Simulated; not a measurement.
In doubt: masses and optical values from hybrid runs of this build are listed as unsure, which bears on the screening that GW takes from such a start.

Rows from a G0W0 calculation on BiPO4 (P2_1/m) (G0W0 on HSE06, plane waves, PAW; PAW set soft_1; 4×2×4 mesh, 884 empty bands, screening to 180 eV, PAW set soft_1 files), in eV. Spin-orbit coupling is left out.

```
row                        k  band   start       Σx  Σc at the solution      Vxc
  A  (0.000, -0.500, -0.500)    v1   5.683  -24.894               2.601  -21.864
  B   (0.000, 0.000, -0.500)    v1   5.384  -24.715               2.719  -21.564
  C   (0.000, 0.000, -0.500)    c2  11.767  -10.155              -3.626  -14.333
  D   (0.000, 0.000, -0.500)    c1  10.934   -9.691              -3.539  -13.730
  E  (0.000, -0.500, -0.500)    c1  11.473  -10.624              -3.549  -14.746
  F   (0.000, 0.000, -0.500)    v2   5.279  -24.897               2.708  -21.762
```

Give the quasiparticle energies and the shift of each level.

The quasiparticle equation reads E = start + Σx + Σc(E) − Vxc.

```
row  E (eV)  shift (eV)
  A   5.253      −0.429
  B   4.952      −0.432
  C  12.319      +0.552
  D  11.434      +0.501
  E  12.046      +0.573
  F   4.852      −0.427
```

Limits: not at the basis limit; no spin-orbit coupling; coarse k mesh.

Cost of the run (G0W0, HSE06, BiPO4, 12 atoms, k-mesh 4×2×4, cutoff 420 eV, 884 empty bands, screening cutoff 180 eV, contour deformation): 4.9 min of wall time on 1 × NVIDIA H100 80GB HBM3 (shared by up to 6 runs) with 3 threads of AMD EPYC 7R13 (Zen 3), shared host.

[Paths, hosts, dates, memory and timing lines, banners, echoed tables and standing remarks are left out of the program output.]

[Logs are printed without paths, hosts, clocks, repeated set-up lines and the standing remarks that a program may print on its own settings, such as how far it seeks lower states.]

[Runs of the session that timed out or met a known fault of the program may be left out.]

[Cells called generated may have been cut or substituted from an entry of the Crystallography Open Database or the Materials Project.]

[Hosts, paths, dates, database ids (printed as entryN), source tags and the programs' standing remarks are cut or masked in the printed files.]
